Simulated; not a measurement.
Computed results, one entry a study.

## SrAsPt (P6_3/mmc): phonon-mediated transition temperature

The structure is hexagonal, space group P6_3/mmc (No. 194). Conventional cell: a = 4.239 Å, b = 4.239 Å, c = 8.912 Å, α = 90.00°, β = 90.00°, γ = 120.00°. Nearest to Sr lie 6 Pt at 3.31 Å and 6 As at 3.31 Å. Nearest to As lie 3 Pt at 2.45 Å and 6 Sr at 3.31 Å. Nearest to Pt lie 3 As at 2.45 Å and 6 Sr at 3.31 Å. Farther neighbours are not listed.

```xyz
6
Lattice="4.2386 0.0000 0.0000 -2.1193 3.6708 0.0000 0.0000 0.0000 8.9119" Properties=species:S:1:pos:R:3 pbc="T T T"
Sr    0.0000    0.0000    4.4559
Sr    0.0000    0.0000    0.0000
As    0.0000    2.4472    6.6839
As    2.1193    1.2236    2.2280
Pt    0.0000    2.4472    2.2280
Pt    2.1193    1.2236    6.6839
```

```
method                                 : DFT PBEsol, scalar-relativistic, plane waves, PAW
program                                : unnamed code
settings of one run                    : cutoff 420 eV, 9×9×4 k-mesh, Methfessel-Paxton occupations, smearing width 0.2 eV, 18×18×8 scattering mesh, 3×3×2 q-mesh
cost                                   : 5 runs, 2.1 min in all on 1 × NVIDIA GB200 with 16 threads of Arm Neoverse V2, shared host (the runs of this entry)
notes                                  : The program’s warnings: phonon interpolation lacks quadrupole term. No spin–orbit coupling, which matters for Pt. By the run’s own test λ is not converged in the fine mesh: it moves by 7 % between the two finest, and by up to 39 % in the other runs. The run’s transport test calls it not converged in the mesh. μ* is a typed number, phonons are harmonic, and spin fluctuations are left out; at μ* = 0.13 McMillan’s formula turns 1 % in λ into about 2.2 % in Tc.
meshes                                 : q 3×3×2, k 9×9×4, scattering 18×18×8
coupling constant λ                    : 0.860
log mean phonon energy ħω_log          : 9.18 meV
Allen–Dynes Tc at μ* = 0.1             : 6.05 K
Allen–Dynes Tc at μ* = 0.13            : 4.97 K
anisotropic Eliashberg Tc at μ* = 0.1  : 6.08 K
anisotropic Eliashberg Tc at μ* = 0.13 : 4.97 K
```

In the last run (PBEsol, q 3×3×2, k 9×9×4, scattering 18×18×8), with λ = 0.86 and ħω_log = 9.18 meV, Tc at μ* = 0.13 is 4.8 K by McMillan's formula, 5.0 K by Allen and Dynes's and 5.0 K by the anisotropic Eliashberg equations. Raising μ* from 0.10 to 0.16 lowers the Allen–Dynes value from 6.0 to 4.0 K.

[Logs are printed without paths, hosts, clocks, repeated set-up lines and the standing remarks that a program may print on its own settings, such as how far it seeks lower states.]

[Hosts, paths, dates, database ids (printed as entryN), source tags and the programs' standing remarks are cut or masked in the printed files.]
